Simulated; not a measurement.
# Magnetic state of CmBi from several starts

Does CmBi prefer parallel or opposed moments?

Method: PBEsol; plane-wave spin-polarised DFT, collinear, default PAW files, self-consistent single point.

In doubt: an open 5f shell, unless half filled, can sit in one of many states (steps 2, 3, 4), so energies may not be the lowest and differences between runs may mislead.

## Step 1: Starting point

It takes space group Fm-3m (No. 225, cubic). Conventional cell: a = 6.328 Å, b = 6.328 Å, c = 6.328 Å, α = 90.00°, β = 90.00°, γ = 90.00°. Cm has 6 Bi at 3.16 Å nearest. Bi has 6 Cm at 3.16 Å nearest. Farther neighbours are not listed.

Coordinates:

```cif
data_structure
_symmetry_space_group_name_H-M 'Fm-3m'
_symmetry_Int_Tables_number 225
_cell_length_a 6.3280
_cell_length_b 6.3280
_cell_length_c 6.3280
_cell_angle_alpha 90.000
_cell_angle_beta 90.000
_cell_angle_gamma 90.000
_cell_volume 253.40
loop_
_atom_site_label
_atom_site_type_symbol
_atom_site_symmetry_multiplicity
_atom_site_Wyckoff_symbol
_atom_site_fract_x
_atom_site_fract_y
_atom_site_fract_z
_atom_site_occupancy
Cm1 Cm 4 b 0.50000 0.00000 0.00000 1
Bi1 Bi 4 a 0.00000 0.00000 0.00000 1
```

## Step 2: Order 1, typed as ferro +

The density is converged from the given moments; the state reached depends on that start.

All moments start parallel, the simplest order.

Contents of input.yaml:

```yaml
crystal:
  lattice:
    - [0.0, 3.164, 3.164]
    - [3.164, 0.0, 3.164]
    - [3.164, 3.164, 0.0]
  atoms:
    - { symbol: Cm, position: [0.5, 0.5, 0.5], spin: 7.0 }
    - { symbol: Bi, position: [0.0, 0.0, 0.0] }
magnetization:
  spin_polarized: true
kpoints:
  mp_grid: { grid: [10, 10, 10] }
hamiltonian:
  xc: pbesol
scf:
  occupations: { method: fermi_dirac, width: 0.05 }
  lower_state_search: "off"
checkpoint:
  write: ground.run
  compress: false
  write_wavefunctions: false
  write_every: 100000
```

Started as:

```sh
$ dft run input.yaml --threads 4 --pin off --max-ram 8192MiB --backend cpu --events-out ev --progress --plain --runs-dir out
```

Numbers of over 12 decimals in the logs are rounded to 6 here.

The program printed:

```text
Engine: dft, aarch64-unknown-linux-gnu
Pseudopotentials: kind: paw
Pseudopotential: Cm, paw, valence charge 18, recommended cutoff 420 eV (normal), Cm.paw
Pseudopotential: Bi, paw, valence charge 15, recommended cutoff 420 eV (normal), Bi.paw
Functional definition: PBEsol
  exchange = pbesol_x
  correlation = pbesol_c
Crystal: 2 atoms, lattice volume = 63.349 Å³
Basis set: ecut = 420 eV, 1243 PW (Γ)
Bands: 24, of which v1, the nominal top of the filled ones, is band 17 counted from 1 (16 counted from 0)
Symmetry: 48 space group operations
Space group: Fm-3m (ITA 225), of the structure as read, at distance tolerance 4.0e-5 Å
Magnetic group: BNS 225.116 (UNI 1618), of the structure as read, at distance tolerance 4.0e-5 Å
k-points: 47 of 1000
Non-local potential: Cm, projectors of the file, l = 0: 3, l = 1: 2, l = 2: 2, l = 3: 3
Non-local potential: Bi, projectors of the file, l = 0: 2, l = 1: 2, l = 2: 2, l = 3: 2
PAW form: soft (Blöchl's): semilocal exchange-correlation on the pseudo side does not see the compensation charge
PAW frozen core: Cm, regenerated for the run's functional, and the local potential with it (the file was generated under x = pbe(κ = 0.804, μ = 0.219515), c = pbe(β = 0.066725))
PAW frozen core: Bi, regenerated for the run's functional, and the local potential with it (the file was generated under x = pbe(κ = 0.804, μ = 0.219515), c = pbe(β = 0.066725))
PAW one-centre angular grid: Cm, 590 points (default); XC on 64 Gauss nodes
PAW one-centre angular grid: Bi, 590 points (default); XC on 64 Gauss nodes
Initial density: superposition of atomic densities (chi_scale 0.1, normalization cell)
Starting moments: Σ|m| = 7 μB on 1 of 2 sites
Initial wavefunctions: pseudopotential atomic-orbital guess
Functional: x = pbesol(κ = 0.804, μ = 0.123457), c = pbesol(β = 0.046)
iter 1 solved again at ethr=1.28e-3 eV; its pass at ethr=3.10e-3 eV (dr2=4.22e-1 eV) is discarded
SCF iter   1: F=—  HF=-28236.094174 eV  |F-HF|=—  |Δ(HF+E_count)|=         —  Δρ=1.14e-1 (↑1.02e-1 ↓1.14e-1)  dr2=4.22e-1  dr2_m=6.73e0  M=7.000 μB ∫|m|=7.153 μB  β_m=1.00  ethr=1.28e-3  ⟨swp⟩=1.0  Hψ=11819  notcnv=0
preconditioner: auto → Kerker (q_TF=auto, 2.447 Å⁻¹)  [metal: Δε(μ)=0.107 eV  Ē_g=14.716 eV  σ=0.050 eV  W_gap=0.44  n_scr=14 (ndim 8)  ℏωp=26.0 eV  f_vac=0.000  D(μ)=0.18/eV (n_scr^D=0)]
spin=Collinear: Kerker preconditioning applied to the charge; magnetization (m = ρ↑ − ρ↓) channel mixes plain (no charge-response kernel on spin).
SCF iter   2: F=—  HF=-28233.723355 eV  |F-HF|=—  |Δ(HF+E_count)|=    2.37e0  Δρ=1.39e-2 (↑1.08e-2 ↓1.39e-2)  dr2=2.08e-1  dr2_m=4.92e-2  M=6.974 μB ∫|m|=7.096 μB  β_m=1.00  ethr=1.28e-3  ⟨swp⟩=2.5  Hψ=4875  notcnv=0
SCF iter   3: F=—  HF=-28234.862786 eV  |F-HF|=—  |Δ(HF+E_count)|=    1.14e0  Δρ=4.12e-3 (↑4.12e-3 ↓3.36e-3)  dr2=3.61e-2  dr2_m=1.86e-4  M=6.960 μB ∫|m|=7.059 μB  β_m=0.30  ethr=6.30e-4  ⟨swp⟩=2.5  Hψ=4312  notcnv=0
SCF iter   4: F=—  HF=-28236.235718 eV  |F-HF|=—  |Δ(HF+E_count)|=    1.37e0  Δρ=1.57e-3 (↑1.16e-3 ↓1.57e-3)  dr2=3.72e-3  dr2_m=1.43e-4  M=6.969 μB ∫|m|=7.078 μB  β_m=1.00  ethr=1.09e-4  ⟨swp⟩=2.5  Hψ=4706  notcnv=0
SCF iter   5: F=—  HF=-28236.784583 eV  |F-HF|=—  |Δ(HF+E_count)|=   5.49e-1  Δρ=1.40e-3 (↑1.40e-3 ↓1.14e-3)  dr2=2.12e-3  dr2_m=8.34e-5  M=6.972 μB ∫|m|=7.083 μB  β_m=1.00  ethr=1.13e-5  ⟨swp⟩=2.5  Hψ=4373  notcnv=0
SCF iter   6: F=—  HF=-28237.017448 eV  |F-HF|=—  |Δ(HF+E_count)|=   2.33e-1  Δρ=3.94e-4 (↑3.94e-4 ↓3.36e-4)  dr2=2.07e-4  dr2_m=1.44e-5  M=6.974 μB ∫|m|=7.089 μB  β_m=1.00  ethr=6.42e-6  ⟨swp⟩=2.5  Hψ=4360  notcnv=0
SCF iter   7: F=—  HF=-28237.128081 eV  |F-HF|=—  |Δ(HF+E_count)|=   1.11e-1  Δρ=3.67e-4 (↑3.11e-4 ↓3.67e-4)  dr2=1.96e-4  dr2_m=4.01e-5  M=6.976 μB ∫|m|=7.094 μB  β_m=0.30  ethr=6.27e-7  ⟨swp⟩=2.5  Hψ=3963  notcnv=0
Mixer restart at iter 7: flushing history
spin-set hold released at iteration 7 (site moments contracting): the magnetisation degrees of freedom join the quasi-Newton model from the next iteration; the mixer history was flushed
SCF iter   8: F=—  HF=-28237.181944 eV  |F-HF|=—  |Δ(HF+E_count)|=   5.39e-2  Δρ=4.22e-4 (↑2.60e-4 ↓4.22e-4)  dr2=2.47e-4  dr2_m=4.53e-5  M=6.976 μB ∫|m|=7.097 μB  β_m=0.65  ethr=5.93e-7  ⟨swp⟩=2.5  Hψ=4191  notcnv=0
SCF iter   9: F=—  HF=-28237.234694 eV  |F-HF|=—  |Δ(HF+E_count)|=   5.27e-2  Δρ=1.86e-4 (↑4.80e-5 ↓1.86e-4)  dr2=7.36e-5  dr2_m=4.04e-6  M=6.978 μB ∫|m|=7.103 μB  β_m=0.82  ethr=5.93e-7  ⟨swp⟩=3.0  Hψ=4735  notcnv=0
SCF iter  10: F=—  HF=-28237.234671 eV  |F-HF|=—  |Δ(HF+E_count)|=   2.31e-5  Δρ=5.05e-5 (↑3.09e-5 ↓5.05e-5)  dr2=6.47e-6  dr2_m=1.36e-7  M=6.977 μB ∫|m|=7.103 μB  β_m=0.91  ethr=2.23e-7  ⟨swp⟩=2.2  Hψ=3523  notcnv=0
SCF iter  11: F=—  HF=-28237.234671 eV  |F-HF|=—  |Δ(HF+E_count)|=   2.32e-7  Δρ=2.52e-5 (↑1.15e-5 ↓2.52e-5)  dr2=5.52e-7  dr2_m=5.97e-8  M=6.977 μB ∫|m|=7.103 μB  β_m=0.96  ethr=1.96e-8  ⟨swp⟩=2.1  Hψ=2963  notcnv=0
SCF iter  12: F=-28237.234671 eV  HF=-28237.234671 eV  |F-HF|=1.96e-9  |Δ(HF+E_count)|=   2.84e-8  Δρ=3.62e-6 (↑2.44e-6 ↓3.62e-6)  dr2=2.82e-8  dr2_m=5.72e-10  M=6.977 μB ∫|m|=7.103 μB  ethr=3.03e-10  ⟨swp⟩=1.5  Hψ=6181  notcnv=0
SCF 1 converged in 12 iterations: F = -28237.234671 eV  dr2 = 2.82e-8
  greatest PAW one-centre occupation: 0.994 electrons in one spin orbital (limit 2), on the Cm atom at site 0 (counted from 0), in its partial waves of l = 0
SCF converged after 12 iterations
Magnetization: 6.9773 μB (19.9886 up, 13.0114 down)
Absolute magnetization: 7.1037 μB (∫|ρ↑−ρ↓|, with the PAW one-centre terms)
Spin contamination: 0.0346 ħ² per cell (⟨S²⟩ above its minimum at these occupations)
Per-site moments (μB) at R_I (Å): [(6.769558, 1.305150), (-0.055479, 1.305150)]
Free energy (F): -28237.234671 eV
Harris-Foulkes:  -28237.234671 eV  (|F-HF|=1.96e-9)
Internal energy: -28237.232130 eV  (E = F + TS)
E sigma→0 (E₀):  -28237.233400 eV
Entropy (-TS):   -0.002541 eV (-1.271 meV/atom)
Fermi energy:    12.702578 eV
--- Per-component energies (eV) ---
  E_band       = -80.077978
  E_kinetic    = 662.048640
  E_local      = -3355.784688  (includes V_loc(G=0)·N_el)
  E_nonlocal   = 1345.988548
  E_hartree    = 1186.478847
  E_xc         = -324.483058
  E_vxc        = -335.438911  (∫ρ·V_xc dr)
  E_paw        = -24218.418405  (= ΣΔE_a)
  E_vpaw       = -769.855766  (= ΣTr[D̂ρ^β])
  E_aug_tail   = -0.000469  (compensation charges beyond the density's cutoff)
  E_ewald      = -3533.402935
  E_core_change = 0.341391  (= ΣΔE_core)
  E_smearing   = -0.002541  (= −TS)
  E_closure    = -0.000000  (closes the sum)
  Σ components = -28237.234671   (vs F -28237.234671, Δ=0.00e0)
```

Run time: 2.4 s. Hardware: 4 threads of Arm Neoverse V2, shared host; peak memory 0.41 GiB.

In the SCF lines HF is the Harris–Foulkes energy and dr2 the Hartree energy of the density residual, in eV; the loop may stop once dr2 is under the threshold and the program's other checks hold. Hψ counts applications of the Hamiltonian.

Site moment by atom:

| atom | site moment (μB) |
| --- | --- |
| Cm1 | 6.77 |
| Bi2 | -0.06 |

The run ends ferromagnetic, with moments up to 6.77 μB.

## Step 3: Start 2: antiferro q=(0,1/2,1/2) +−

Wavevectors q are in fractions of the reciprocal vectors of the first cell as typed.

Now an order with opposed moments, at the same cutoff and smearing.

The cell is doubled to 4 atoms to hold this order.

input.yaml, the sections that differ from step 2:

```yaml
crystal:
  lattice:
    - [0.0, 3.164, 3.164]
    - [6.328, 0.0, 6.328]
    - [6.328, 3.164, 3.164]
  atoms:
    - { symbol: Cm, position: [0.5, 0.0, 0.5], spin: 7.0 }
    - { symbol: Cm, position: [0.5, 0.5, 0.5], spin: -7.0 }
    - { symbol: Bi, position: [0.0, 0.0, 0.0] }
    - { symbol: Bi, position: [0.0, 0.5, 0.0] }
kpoints:
  mp_grid: { grid: [10, 5, 10] }
# magnetization, hamiltonian, scf, checkpoint: as in step 2
```

The program printed:

```text
[...]
Crystal: 4 atoms, lattice volume = 126.698 Å³
Basis set: ecut = 420 eV, 2477 PW (Γ)
Bands: 48, of which v1, the nominal top of the filled ones, is band 33 counted from 1 (32 counted from 0)
Symmetry: 16 space group operations
[...]
k-points: 63 of 500
[...]
Starting moments: Σ|m| = 14 μB on 2 of 4 sites
Starting magnetic order: antiferromagnet; a translation exchanges its spin sublattices: spin-degenerate at every k-point
[...]
SCF iter   2: F=—  HF=-56467.133060 eV  |F-HF|=—  |Δ(HF+E_count)|=    5.14e0  Δρ=1.16e-2 (↑1.16e-2 ↓1.16e-2)  dr2=3.78e-1  dr2_m=7.78e-2  M=0.000 μB ∫|m|=13.969 μB  β_m=0.30  ethr=1.21e-3  ⟨swp⟩=3.0  Hψ=7701  notcnv=0  defer=2
[...]
spin=Collinear: Resta preconditioning applied to the charge; magnetization (m = ρ↑ − ρ↓) channel mixes plain (no charge-response kernel on spin).
SCF iter   3: F=—  HF=-56471.167365 eV  |F-HF|=—  |Δ(HF+E_count)|=    4.03e0  Δρ=6.79e-3 (↑6.79e-3 ↓6.79e-3)  dr2=7.85e-2  dr2_m=3.86e-2  M=0.000 μB ∫|m|=13.963 μB  β_m=0.30  ethr=5.73e-4  ⟨swp⟩=2.0  Hψ=6331  notcnv=0  defer=146
[...]
SCF iter  14: F=-56474.467505 eV  HF=-56474.467505 eV  |F-HF|=1.23e-9  |Δ(HF+E_count)|=   2.88e-8  Δρ=8.66e-7 (↑8.66e-7 ↓8.66e-7)  dr2=4.83e-9  dr2_m=2.28e-10  M=0.000 μB ∫|m|=14.017 μB  ethr=1.52e-10  ⟨swp⟩=2.7  Hψ=5469  notcnv=0
SCF 1 converged in 14 iterations: F = -56474.467505 eV  dr2 = 4.83e-9
[...]
SCF converged after 14 iterations
Magnetization: 0.0000 μB (33.0000 up, 33.0000 down)
Absolute magnetization: 14.0193 μB (∫|ρ↑−ρ↓|, with the PAW one-centre terms)
[...]
Per-site moments (μB) at R_I (Å): [(6.731748, 1.305150), (-6.731748, 1.305150), (0.032013, 1.305150), (-0.032013, 1.305150)]
Free energy (F): -56474.467505 eV
[...]
Internal energy: -56474.462311 eV  (E = F + TS)
E sigma→0 (E₀):  -56474.464908 eV
Entropy (-TS):   -0.005194 eV (-1.299 meV/atom)
Fermi energy:    12.585617 eV
[...]
```

It took 6.6 s on 4 threads; peak memory 0.81 GiB.

Site moment by atom:

| atom | site moment (μB) |
| --- | --- |
| Cm1 | 6.73 |
| Cm2 | -6.73 |
| Bi3 | 0.03 |
| Bi4 | -0.03 |

The run ends antiferromagnetic, with moments up to 6.73 μB, 0.459 meV an atom above the first run in free energy.

## Step 4: Run 3 (antiferro q=(0,0,1/2) +−)

A self-consistent run from these starting moments shows which magnetic state they lead to.

The cell is doubled to 4 atoms to hold this order.

This run holds the same structure in another cell (b 8.949 → 4.475 Å, c 7.750 → 8.949 Å, α 30.0 → 60.0°, β 54.7 → 60.0°).

input.yaml, the sections that differ from step 3:

```yaml
crystal:
  lattice:
    - [0.0, 3.164, 3.164]
    - [3.164, 0.0, 3.164]
    - [6.328, 6.328, 0.0]
  atoms:
    - { symbol: Cm, position: [0.5, 0.5, 0.25], spin: 7.0 }
    - { symbol: Cm, position: [0.5, 0.5, 0.75], spin: -7.0 }
    - { symbol: Bi, position: [0.0, 0.0, 0.0] }
    - { symbol: Bi, position: [0.0, 0.0, 0.5] }
kpoints:
  mp_grid: { grid: [10, 10, 5] }
# magnetization, hamiltonian, scf, checkpoint: as in step 3
```

The program printed:

```text
[...]
Crystal: 4 atoms, lattice volume = 126.698 Å³
Basis set: ecut = 420 eV, 2467 PW (Γ)
Bands: 48, of which v1, the nominal top of the filled ones, is band 33 counted from 1 (32 counted from 0)
Symmetry: 12 space group operations
[...]
k-points: 58 of 500
[...]
Starting moments: Σ|m| = 14 μB on 2 of 4 sites
[...]
Absolute magnetization: 14.1258 μB (∫|ρ↑−ρ↓|, with the PAW one-centre terms)
[...]
Per-site moments (μB) at R_I (Å): [(6.753754, 1.305150), (-6.753754, 1.305150), (-1.6081469298921858e-18, 1.305150), (5.586446954310081e-18, 1.305150)]
Free energy (F): -56474.467599 eV
[...]
Internal energy: -56474.461337 eV  (E = F + TS)
E sigma→0 (E₀):  -56474.464468 eV
Entropy (-TS):   -0.006261 eV (-1.565 meV/atom)
Fermi energy:    12.533952 eV
[...]
[key lines of the parts left out:]
SCF converged after 16 iterations
Magnetization: 0.0000 μB (33.0000 up, 33.0000 down)
```

The job ended after 8 s (4 threads; peak memory 0.76 GiB; 31 s of CPU time).

Site moment by atom:

| atom | site moment (μB) |
| --- | --- |
| Cm1 | 6.75 |
| Cm2 | -6.75 |
| Bi3 | 0.00 |
| Bi4 | 0.00 |

The run ends antiferromagnetic, with moments up to 6.75 μB, 0.436 meV an atom above the first run in free energy.

## Step 5: Ranking

Lowest of the starts tried; no proof of the ground state. Ranking, by row:

| typed order | final state | order kept | energy over the lowest (meV an atom) | energy (meV a magnetic atom) | largest moment (μB) | net moment (μB a cell) | atoms |
| --- | --- | --- | --- | --- | --- | --- | --- |
| ferro + | ferromagnetic | yes | 0 | 0 | 6.77 | 6.977 | 2 |
| antiferro q=(0,0,1/2) +- | antiferromagnetic | yes | 0.436 | 0.871 | 6.754 | 0 | 4 |
| antiferro q=(0,1/2,1/2) +- | antiferromagnetic | yes | 0.459 | 0.918 | 6.732 | 0 | 4 |

## Step 6: What came out

- lowest state found: ferromagnetic (typed ferro +)
- largest site moment in that state: 6.77 μB
- net moment a cell in that state: 6.98 μB
- next state: antiferromagnetic, 0.871 meV a magnetic atom higher

**Reading.** Of the runs that finished, the ferromagnetic state from the start «ferro +» lies lowest, with moments up to 6.77 μB, 0.87 meV a magnetic atom below the next, an antiferromagnetic state. The two lowest states lie so close that the mesh, the functional or spin–orbit coupling could swap them. The moments on Cm change by no more than 1 % between the orders, so they keep their size. These are free energies at a smearing of 0.05 eV.

To bear in mind: Only free energies at a smearing of 0.05 eV are compared; with states at the Fermi level the differences shift at zero width. Only the starts of this study were tried; further patterns, canted and longer-period orders are not in the ranking. The cell is a database entry; whether it is the phase that this substance takes at low temperature was not checked, so the results belong to this structure alone. The program's own search for lower states was off in the run that this rests on. Open f shells have many stationary orbital fillings and no spin–orbit coupling acts here, so the state need not be the lowest and spin-only moments miss the orbital part.

[Logs and program files are shortened in this print: banners, set-up blocks, solver, clock and traceback lines can be left out without a mark of their own.]

[Logs are printed without paths, hosts, clocks, repeated set-up lines and the standing remarks that a program may print on its own settings, such as how far it seeks lower states.]

[Hosts, paths, dates, database ids (printed as entryN), source tags and the programs' standing remarks are cut or masked in the printed files.]

[Where a cell is said to come from a database of computed structures, the database is the Materials Project.]
